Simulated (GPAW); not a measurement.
A computed Se K-edge spectrum of one site in a crystal of Se and Ti. Method: GPAW, PBE, excited-electron core hole (neutral cell) in a small cell, dipole transitions, broadening that rises with energy.

Energy from the lowest empty level; intensity scaled to a mean of 1 over the first 20 eV:

| E (eV) | intensity |
| --- | --- |
| -2.00 | 0.02 |
| -1.25 | 0.09 |
| -0.50 | 0.30 |
| 0.25 | 0.64 |
| 1.00 | 0.97 |
| 1.75 | 1.18 |
| 2.50 | 1.25 |
| 3.25 | 1.02 |
| 4.00 | 0.59 |
| 4.75 | 0.34 |
| 5.50 | 0.42 |
| 6.25 | 0.70 |
| 7.00 | 1.01 |
| 7.75 | 1.21 |
| 8.50 | 1.28 |
| 9.25 | 1.31 |
| 10.00 | 1.39 |
| 10.75 | 1.48 |
| 11.50 | 1.46 |
| 12.25 | 1.31 |
| 13.00 | 1.12 |
| 13.75 | 0.98 |
| 14.50 | 0.91 |
| 15.25 | 0.89 |
| 16.00 | 0.89 |
| 16.75 | 0.91 |
| 17.50 | 0.93 |
| 18.25 | 0.91 |
| 19.00 | 0.88 |
| 19.75 | 0.85 |
| 20.50 | 0.86 |
| 21.25 | 0.92 |
| 22.00 | 1.01 |
| 22.75 | 1.07 |
| 23.50 | 1.07 |
| 24.25 | 1.02 |
| 25.00 | 0.96 |
| 25.75 | 0.91 |
| 26.50 | 0.90 |
| 27.25 | 0.94 |
| 28.00 | 1.02 |
| 28.75 | 1.11 |
| 29.50 | 1.18 |
| 30.25 | 1.21 |
| 31.00 | 1.21 |
| 31.75 | 1.18 |

Q: What surroundings does the absorber have?

A K edge sees empty p states; the first features are Se p mixed into the empty d states of the Ti neighbours, and the broad ones above probably into the cations' higher empty bands. It is atom 1 of TiSe2 (P-3m1), with 3 Ti at 2.55 Å (pyramidal, site symmetry 3m). Its main maxima below 30 eV lie at 2.4 eV (1.25), 11.0 eV (1.49), 17.6 eV (0.93) and 23.2 eV (1.08). A near-edge spectrum doesn't fix the structure by itself; it is matched against candidates. The script folds with a Gaussian, whereas the core hole's own line is a Lorentzian, so the onset is too steep and the first peak too high. The unit cell's mesh shows no gap over 0.35 eV. That is right for a metallic compound; for a small-gap or correlated insulator it would be the fault of the functional or of the assumed magnetic order, and the hole would be screened too well. The mesh is coarse (0.38 Å⁻¹ between points), so small maxima may be mesh ripples. The structure is a published determination, not relaxed.

Measured cost of the runs behind these results (GPAW, PBE, TiSe2, cutoff 430 eV), all on 4 MPI ranks of Arm Neoverse V2, shared host:

| run | atoms | k-mesh | spectrum's k-mesh | empty bands | core hole | wall time |
| --- | --- | --- | --- | --- | --- | --- |
| SCF | 3 | 8×8×4 | – | – | – | 8.7 s |
| core-level spectrum | 12 | 3×3×3 | 3×3×3 | 177 | XCH | 3.7 min |

[Hosts, paths, dates, database ids (printed as entryN), source tags and the programs' standing remarks are cut or masked in the printed files.]

[Lists of maxima count a maximum above −3 eV only where it reaches 4 % of the highest in the window and stands out from its surroundings by 2 % of it (1.5 % where it reaches 55 %); shoulders and weaker maxima are passed over, and of the rest the first, up to two pre-edge ones and the few strongest are named.]
